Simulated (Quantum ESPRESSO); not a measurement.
# GeS: valence-band photoemission, part 9 of 13

What would valence photoemission of GeS look like, and what sets its shape?

From the literature, measured:
- Band energy, separation of the valence valley along Gamma-Y from the VBM (magnitude, approximate): 0.5 eV (ARPES, 27 eV photons; freshly cleaved single crystal; 93 K; read off the ARPES map at a single photon energy (27 eV); out-of-plane dispersion shifts the bands). “Unraveling electronic structure of GeS through ARPES and its correlation with anisotropic optical and transport behavior”, 2024, arxiv:2405.14817.

Quantum ESPRESSO 7.5; DFT, PBE, plane waves, ultrasoft GBRV pseudopotentials, scalar-relativistic (the session's first sound run).

So far, gap on the k-mesh (eV): step 2 (the base run: self-consistent run) 1.13; step 6 (with spin–orbit coupling: self-consistent run) 1.12; step 8 (a coarser DOS mesh: self-consistent run) 1.13.

**10. Projected DOS and spectra**

projwfc.x splits the states by atom and shell, which the spectra need, since each shell has its own cross section.

The input, projwfc.in:

```
&projwfc
  prefix = 'pes'
  outdir = './tmp'
  filpdos = 'pes'
  ngauss = 0
  degauss = 0.00735
  DeltaE = 0.05
  Emin = -27.94
  Emax = 20.06
/
```

Started as:

```bash
$ OMP_NUM_THREADS=1 mpirun -n 4 projwfc.x -nk 4 -in projwfc.in > projwfc.out
```

The program printed:

```text
[banner, memory and clock lines left out]
Program PROJWFC v.7.5 starts

          URL

     ./tmp/pes.save/

     IMPORTANT: XC functional enforced from input :
     Exchange-correlation= PBE
                           (   1   4   3   4   0   0   0)
     Any further DFT definition will be discarded
     Please, verify this is what you really want

     G-vector sticks info

     Check: negative core charge=   -0.000001

     Gaussian broadening (read from input): ngauss,degauss=   0    0.007350

     Calling projwave ....

  Problem Sizes
  natomwfc =           52
  nbnd     =           60
  nkstot   =            6
  npwx     =         4764
  nkb      =          144

     Atomic states used for projection
     (read from pseudopotential files):

     state #   1: atom   1 (Ge ), wfc  1 (l=2 m= 1)
     state #   2: atom   1 (Ge ), wfc  1 (l=2 m= 2)
     state #   3: atom   1 (Ge ), wfc  1 (l=2 m= 3)
     state #   4: atom   1 (Ge ), wfc  1 (l=2 m= 4)
     state #   5: atom   1 (Ge ), wfc  1 (l=2 m= 5)
     state #   6: atom   1 (Ge ), wfc  2 (l=0 m= 1)
     state #   7: atom   1 (Ge ), wfc  3 (l=1 m= 1)
     state #   8: atom   1 (Ge ), wfc  3 (l=1 m= 2)
     state #   9: atom   1 (Ge ), wfc  3 (l=1 m= 3)
     state #  10: atom   2 (Ge ), wfc  1 (l=2 m= 1)
     state #  11: atom   2 (Ge ), wfc  1 (l=2 m= 2)
     state #  12: atom   2 (Ge ), wfc  1 (l=2 m= 3)
     state #  13: atom   2 (Ge ), wfc  1 (l=2 m= 4)
     state #  14: atom   2 (Ge ), wfc  1 (l=2 m= 5)
     state #  15: atom   2 (Ge ), wfc  2 (l=0 m= 1)
     state #  16: atom   2 (Ge ), wfc  3 (l=1 m= 1)
[...]
state #  29: atom   4 (Ge ), wfc  1 (l=2 m= 2)
     state #  30: atom   4 (Ge ), wfc  1 (l=2 m= 3)
     state #  31: atom   4 (Ge ), wfc  1 (l=2 m= 4)
     state #  32: atom   4 (Ge ), wfc  1 (l=2 m= 5)
     state #  33: atom   4 (Ge ), wfc  2 (l=0 m= 1)
     state #  34: atom   4 (Ge ), wfc  3 (l=1 m= 1)
     state #  35: atom   4 (Ge ), wfc  3 (l=1 m= 2)
     state #  36: atom   4 (Ge ), wfc  3 (l=1 m= 3)
     state #  37: atom   5 (S  ), wfc  1 (l=0 m= 1)
     state #  38: atom   5 (S  ), wfc  2 (l=1 m= 1)
     state #  39: atom   5 (S  ), wfc  2 (l=1 m= 2)
     state #  40: atom   5 (S  ), wfc  2 (l=1 m= 3)
     state #  41: atom   6 (S  ), wfc  1 (l=0 m= 1)
     state #  42: atom   6 (S  ), wfc  2 (l=1 m= 1)
     state #  43: atom   6 (S  ), wfc  2 (l=1 m= 2)
     state #  44: atom   6 (S  ), wfc  2 (l=1 m= 3)
     state #  45: atom   7 (S  ), wfc  1 (l=0 m= 1)
     state #  46: atom   7 (S  ), wfc  2 (l=1 m= 1)
     state #  47: atom   7 (S  ), wfc  2 (l=1 m= 2)
     state #  48: atom   7 (S  ), wfc  2 (l=1 m= 3)
     state #  49: atom   8 (S  ), wfc  1 (l=0 m= 1)
     state #  50: atom   8 (S  ), wfc  2 (l=1 m= 1)
     state #  51: atom   8 (S  ), wfc  2 (l=1 m= 2)
     state #  52: atom   8 (S  ), wfc  2 (l=1 m= 3)

 k =   0.0000000000  0.0000000000  0.0000000000
==== e(   1) =   -16.89490 eV ====
     psi = 0.187*[#   4]+0.187*[#  13]+0.187*[#  22]+0.187*[#  31]+0.051*[#   2]
          +0.051*[#  11]+0.051*[#  20]+0.051*[#  29]+0.011*[#   1]+0.011*[#  10]
          +0.011*[#  19]+0.011*[#  28]
    |psi|^2 = 1.000
==== e(   2) =   -16.89047 eV ====
     psi = 0.155*[#   4]+0.155*[#  13]+0.155*[#  22]+0.155*[#  31]+0.066*[#   2]
          +0.066*[#  11]+0.066*[#  20]+0.066*[#  29]+0.029*[#   1]+0.029*[#  10]
          +0.029*[#  19]+0.029*[#  28]
    |psi|^2 = 1.000
==== e(   3) =   -16.88657 eV ====
     psi = 0.182*[#   4]+0.182*[#  13]+0.182*[#  22]+0.182*[#  31]+0.040*[#   2]
          +0.040*[#  11]+0.040*[#  20]+0.040*[#  29]+0.028*[#   1]+0.028*[#  10]
          +0.028*[#  19]+0.028*[#  28]
    |psi|^2 = 1.000
==== e(   4) =   -16.88345 eV ====
     psi = 0.144*[#   4]+0.144*[#  13]+0.144*[#  22]+0.144*[#  31]+0.055*[#   2]
          +0.055*[#  11]+0.055*[#  20]+0.055*[#  29]+0.051*[#   1]+0.051*[#  10]
          +0.051*[#  19]+0.051*[#  28]
    |psi|^2 = 1.000
==== e(   5) =   -16.88250 eV ====
     psi = 0.213*[#   3]+0.213*[#  12]+0.213*[#  21]+0.213*[#  30]+0.037*[#   5]
          +0.037*[#  14]+0.037*[#  23]+0.037*[#  32]
    |psi|^2 = 1.000
==== e(   6) =   -16.88081 eV ====
     psi = 0.213*[#   3]+0.213*[#  12]+0.213*[#  21]+0.213*[#  30]+0.037*[#   5]
          +0.037*[#  14]+0.037*[#  23]+0.037*[#  32]
    |psi|^2 = 1.000
==== e(   7) =   -16.88019 eV ====
     psi = 0.205*[#   3]+0.205*[#  12]+0.205*[#  21]+0.205*[#  30]+0.045*[#   5]
          +0.045*[#  14]+0.045*[#  23]+0.045*[#  32]
    |psi|^2 = 1.000
==== e(   8) =   -16.87854 eV ====
     psi = 0.198*[#   3]+0.198*[#  12]+0.198*[#  21]+0.198*[#  30]+0.052*[#   5]
          +0.052*[#  14]+0.052*[#  23]+0.052*[#  32]
    |psi|^2 = 1.000
==== e(   9) =   -16.85759 eV ====
     psi = 0.206*[#   1]+0.206*[#  10]+0.206*[#  19]+0.206*[#  28]+0.043*[#   4]
          +0.043*[#  13]+0.043*[#  22]+0.043*[#  31]
    |psi|^2 = 1.000
==== e(  10) =   -16.85716 eV ====
     psi = 0.238*[#   1]+0.238*[#  10]+0.238*[#  19]+0.238*[#  28]+0.006*[#   4]
          +0.006*[#  13]+0.006*[#  22]+0.006*[#  31]+0.005*[#   2]+0.005*[#  11]
          +0.005*[#  20]+0.005*[#  29]
    |psi|^2 = 1.000
==== e(  11) =   -16.85360 eV ====
     psi = 0.198*[#   5]+0.198*[#  14]+0.198*[#  23]+0.198*[#  32]+0.052*[#   3]
          +0.052*[#  12]+0.052*[#  21]+0.052*[#  30]
    |psi|^2 = 1.000
==== e(  12) =   -16.85068 eV ====
     psi = 0.183*[#   1]+0.183*[#  10]+0.183*[#  19]+0.183*[#  28]+0.067*[#   4]
          +0.067*[#  13]+0.067*[#  22]+0.067*[#  31]
    |psi|^2 = 1.000
==== e(  13) =   -16.85061 eV ====
     psi = 0.221*[#   1]+0.221*[#  10]+0.221*[#  19]+0.221*[#  28]+0.020*[#   4]
          +0.020*[#  13]+0.020*[#  22]+0.020*[#  31]+0.009*[#   2]+0.009*[#  11]
          +0.009*[#  20]+0.009*[#  29]
    |psi|^2 = 1.000
==== e(  14) =   -16.84953 eV ====
     psi = 0.213*[#   5]+0.213*[#  14]+0.213*[#  23]+0.213*[#  32]+0.037*[#   3]
          +0.037*[#  12]+0.037*[#  21]+0.037*[#  30]
    |psi|^2 = 1.000
==== e(  15) =   -16.83601 eV ====
     psi = 0.205*[#   5]+0.205*[#  14]+0.205*[#  23]+0.205*[#  32]+0.045*[#   3]
          +0.045*[#  12]+0.045*[#  21]+0.045*[#  30]
    |psi|^2 = 1.000
==== e(  16) =   -16.83326 eV ====
     psi = 0.183*[#   2]+0.183*[#  11]+0.183*[#  20]+0.183*[#  29]+0.052*[#   4]
          +0.052*[#  13]+0.052*[#  22]+0.052*[#  31]+0.015*[#   1]+0.015*[#  10]
          +0.015*[#  19]+0.015*[#  28]
    |psi|^2 = 1.000
[...]
+0.056*[#  13]+0.056*[#  22]+0.056*[#  31]
[...]
+0.037*[#  12]+0.037*[#  21]+0.037*[#  30]
[...]
+0.039*[#  13]+0.039*[#  22]+0.039*[#  31]+0.016*[#   1]+0.016*[#  10]
          +0.016*[#  19]+0.016*[#  28]
[...]
+0.005*[#  51]+0.002*[#   7]+0.002*[#  16]+0.002*[#  25]+0.002*[#  34]

[...]
+0.031*[#  15]+0.031*[#  24]+0.031*[#  33]+0.024*[#   8]+0.024*[#  17]
          +0.024*[#  26]+0.024*[#  35]+0.010*[#   7]+0.010*[#  16]+0.010*[#  25]
          +0.010*[#  34]+0.006*[#  39]+0.006*[#  43]+0.006*[#  47]+0.006*[#  51]
          +0.002*[#  38]+0.002*[#  42]+0.002*[#  46]+0.002*[#  50]
[...]
+0.001*[#  50]
[...]
+0.001*[#   8]+0.001*[#  17]+0.001*[#  26]+0.001*[#  35]
[...]
+0.002*[#  38]+0.002*[#  42]+0.002*[#  46]+0.002*[#  50]
[...]
+0.024*[#  50]
[...]
+0.015*[#  51]
[...]
+0.003*[#  37]+0.003*[#  41]+0.003*[#  45]+0.003*[#  49]
[...]
+0.068*[#  18]+0.068*[#  27]+0.068*[#  36]
[...]
+0.061*[#  18]+0.061*[#  27]+0.061*[#  36]
[...]
+0.053*[#  18]+0.053*[#  27]+0.053*[#  36]
[...]
+0.040*[#  18]+0.040*[#  27]+0.040*[#  36]
[...]
+0.020*[#  35]
[...]
+0.002*[#  39]+0.002*[#  43]+0.002*[#  47]+0.002*[#  51]
[...]
+0.006*[#  39]+0.006*[#  43]+0.006*[#  47]+0.006*[#  51]
[...]
+0.002*[#  34]
[...]
+0.001*[#   6]+0.001*[#  15]+0.001*[#  24]+0.001*[#  33]
[...]
+0.002*[#  38]+0.002*[#  42]+0.002*[#  46]+0.002*[#  50]
[...]
+0.001*[#  49]
[...]
+0.002*[#  26]+0.002*[#  35]
[...]
+0.002*[#  46]+0.002*[#  50]
[...]
psi = 0.001*[#   7]+0.001*[#  16]+0.001*[#  25]+0.001*[#  34]
[...]
k =   0.0000000000  0.0000000000 -1.2190044196
[...]
+0.019*[#  19]+0.019*[#  28]
[...]
+0.019*[#  19]+0.019*[#  28]
[...]
+0.034*[#  19]+0.034*[#  28]
[...]
+0.034*[#  19]+0.034*[#  28]
[...]
+0.002*[#  20]+0.002*[#  29]
[...]
+0.002*[#  20]+0.002*[#  29]
[...]
+0.003*[#  39]+0.003*[#  43]+0.003*[#  47]+0.003*[#  51]
[...]
+0.003*[#  39]+0.003*[#  43]+0.003*[#  47]+0.003*[#  51]
[...]
+0.014*[#   8]+0.014*[#  17]+0.014*[#  26]+0.014*[#  35]
[...]
+0.014*[#   8]+0.014*[#  17]+0.014*[#  26]+0.014*[#  35]
[...]
+0.006*[#   7]+0.006*[#  16]+0.006*[#  25]+0.006*[#  34]
[...]
+0.006*[#   7]+0.006*[#  16]+0.006*[#  25]+0.006*[#  34]
[...]
+0.003*[#  37]+0.003*[#  41]+0.003*[#  45]+0.003*[#  49]
[...]
+0.003*[#  37]+0.003*[#  41]+0.003*[#  45]+0.003*[#  49]
[...]
psi = 0.003*[#   9]+0.003*[#  18]+0.003*[#  27]+0.003*[#  36]
[...]
psi = 0.003*[#   9]+0.003*[#  18]+0.003*[#  27]+0.003*[#  36]
[...]
k =   0.0000000000  0.7186642896  0.0000000000
[...]
+0.001*[#  30]
[...]
+0.002*[#  29]
[...]
+0.015*[#  30]
[...]
+0.012*[#  31]
[...]
+0.005*[#  29]
[...]
+0.029*[#  28]
[...]
+0.001*[#  30]
[...]
+0.001*[#  52]
[...]
k =   0.0000000000  0.7186642896 -1.2190044196
[...]
+0.003*[#  28]
[...]
+0.004*[#  26]+0.004*[#  35]
[...]
+0.004*[#  26]+0.004*[#  35]
[...]
+0.001*[#  45]+0.001*[#  49]
[...]
+0.001*[#  45]+0.001*[#  49]
[...]
k =   0.0000000000 -1.4373285793  0.0000000000
[...]
+0.003*[#   7]+0.003*[#  16]+0.003*[#  25]+0.003*[#  34]
[...]
+0.003*[#   7]+0.003*[#  16]+0.003*[#  25]+0.003*[#  34]
[...]
+0.001*[#  24]+0.001*[#  33]
[...]
+0.001*[#  24]+0.001*[#  33]
[...]
+0.027*[#  35]
[...]
+0.027*[#  35]
[...]
+0.002*[#  16]+0.002*[#  25]+0.002*[#  34]
[...]
+0.002*[#  16]+0.002*[#  25]+0.002*[#  34]
[...]
+0.002*[#   7]+0.002*[#  16]+0.002*[#  25]+0.002*[#  34]
[...]
+0.002*[#   7]+0.002*[#  16]+0.002*[#  25]+0.002*[#  34]
[...]
+0.008*[#  39]+0.008*[#  43]+0.008*[#  47]+0.008*[#  51]
[...]
+0.008*[#  39]+0.008*[#  43]+0.008*[#  47]+0.008*[#  51]
[...]
+0.003*[#  42]+0.003*[#  46]+0.003*[#  50]
[...]
+0.003*[#  42]+0.003*[#  46]+0.003*[#  50]
[...]
+0.001*[#  43]+0.001*[#  47]+0.001*[#  51]
[...]
+0.001*[#  43]+0.001*[#  47]+0.001*[#  51]
[...]
+0.002*[#  18]+0.002*[#  27]+0.002*[#  36]
[...]
+0.002*[#  18]+0.002*[#  27]+0.002*[#  36]
[...]
+0.002*[#  35]
[...]
+0.002*[#  35]
[...]
+0.002*[#   6]+0.002*[#  15]+0.002*[#  24]+0.002*[#  33]
[...]
+0.002*[#   6]+0.002*[#  15]+0.002*[#  24]+0.002*[#  33]
[...]
k =   0.0000000000 -1.4373285793 -1.2190044196
[...]
+0.006*[#  29]
    |psi|^2 = 1.000
==== e(   2) =   -16.89277 eV ====
     psi = 0.210*[#   3]+0.210*[#  12]+0.210*[#  21]+0.210*[#  30]+0.018*[#   5]
[...]
+0.006*[#  29]
    |psi|^2 = 1.000
==== e(   3) =   -16.89102 eV ====
     psi = 0.222*[#   3]+0.222*[#  12]+0.222*[#  21]+0.222*[#  30]+0.026*[#   5]
[...]
+0.002*[#  22]+0.002*[#  31]
    |psi|^2 = 1.000
==== e(   4) =   -16.89102 eV ====
     psi = 0.222*[#   3]+0.222*[#  12]+0.222*[#  21]+0.222*[#  30]+0.026*[#   5]
[...]
+0.002*[#  22]+0.002*[#  31]
    |psi|^2 = 1.000
==== e(   5) =   -16.87618 eV ====
     psi = 0.132*[#   4]+0.132*[#  13]+0.132*[#  22]+0.132*[#  31]+0.089*[#   2]
[...]
+0.011*[#  32]
    |psi|^2 = 1.000
==== e(   6) =   -16.87618 eV ====
     psi = 0.132*[#   4]+0.132*[#  13]+0.132*[#  22]+0.132*[#  31]+0.089*[#   2]
[...]
+0.011*[#  32]
    |psi|^2 = 1.000
==== e(   7) =   -16.87471 eV ====
     psi = 0.137*[#   4]+0.137*[#  13]+0.137*[#  22]+0.137*[#  31]+0.073*[#   2]
[...]
+0.015*[#  19]+0.015*[#  28]+0.012*[#   5]+0.012*[#  14]+0.012*[#  23]
          +0.012*[#  32]+0.012*[#   3]+0.012*[#  12]+0.012*[#  21]+0.012*[#  30]

    |psi|^2 = 1.000
==== e(   8) =   -16.87471 eV ====
     psi = 0.137*[#   4]+0.137*[#  13]+0.137*[#  22]+0.137*[#  31]+0.073*[#   2]
          +0.073*[#  11]+0.073*[#  20]+0.073*[#  29]+0.015*[#   1]+0.015*[#  10]
          +0.015*[#  19]+0.015*[#  28]+0.012*[#   5]+0.012*[#  14]+0.012*[#  23]
          +0.012*[#  32]+0.012*[#   3]+0.012*[#  12]+0.012*[#  21]+0.012*[#  30]

    |psi|^2 = 1.000
==== e(   9) =   -16.85642 eV ====
     psi = 0.117*[#   1]+0.117*[#  10]+0.117*[#  19]+0.117*[#  28]+0.114*[#   5]
          +0.114*[#  14]+0.114*[#  23]+0.114*[#  32]+0.008*[#   4]+0.008*[#  13]
          +0.008*[#  22]+0.008*[#  31]+0.006*[#   2]+0.006*[#  11]+0.006*[#  20]
          +0.006*[#  29]+0.005*[#   3]+0.005*[#  12]+0.005*[#  21]+0.005*[#  30]

    |p
```

The job ended after 1.3 s (4 MPI ranks of Arm Neoverse V1, shared host).

The DOS has structure finer than the step of the table below, so its rows give means over 2 eV, whole bins alone (the curve runs from -24.7 to 8.93 eV). Peaks (eV: height): total -24.4: 201; S 3p -4.8: 4.66, -4.0: 6.28, -3.6: 7.56, -2.3: 10.7; Ge 4p 1.6: 5.42, 3.0: 7.2, 3.9: 5.92, 5.3: 6.08; Ge 4s -8.6: 3.39, -8.4: 2.54, -8.0: 5.14, -7.4: 3.94; S 3s -14.2: 1.75, -13.2: 5.04, -12.9: 6.54, -12.3: 2.77.

The DOS by E, zero at the valence-band maximum; means over each step; values in states/eV/cell:

| E (eV) | total | S 3p | Ge 4p | Ge 4s | S 3s | Ge 3d |
| --- | --- | --- | --- | --- | --- | --- |
| -16 | 0 | 0 | 0 | 0 | 0 | 0 |
| -14 | 1.92 | 0.0495 | 0.328 | 0.284 | 1.26 | 0.00151 |
| -12 | 2.08 | 0.0287 | 0.300 | 0.116 | 1.63 | 0.00353 |
| -10 | 0 | 0 | 0 | 0 | 0 | 0 |
| -8 | 3.25 | 1.01 | 0.183 | 1.79 | 0.252 | 8.5e-4 |
| -6 | 1.22 | 0.456 | 0.270 | 0.346 | 0.144 | 3.3e-4 |
| -4 | 4.95 | 3.11 | 1.49 | 0.220 | 0.0937 | 0.00250 |
| -2 | 4.51 | 3.08 | 0.957 | 0.352 | 0.0638 | 0.00209 |
| 0 | 2.08 | 1.16 | 0.374 | 0.481 | 0.0286 | 3.8e-4 |
| 2 | 3.67 | 0.677 | 2.23 | 0.202 | 0.263 | 4.4e-4 |
| 4 | 4.85 | 1.15 | 2.91 | 0.109 | 0.109 | 4.5e-4 |
| 6 | 4.34 | 0.803 | 1.91 | 0.0385 | 0.110 | 2.6e-4 |

(Continued in part 10 of 13.)

[Logs are printed without paths, hosts, clocks, repeated set-up lines and the standing remarks that a program may print on its own settings, such as how far it seeks lower states.]

[Hosts, paths, dates, database ids (printed as entryN), source tags and the programs' standing remarks are cut or masked in the printed files.]

[Maps of the electrostatic potential energy from the unnamed code leave out the sawtooth potential of an applied field or a dipole correction, so their vacuum need not be flat; work functions include it.]

[Peak lists hold at most the 14 tallest peaks of each spectrum; further lines can be left out.]
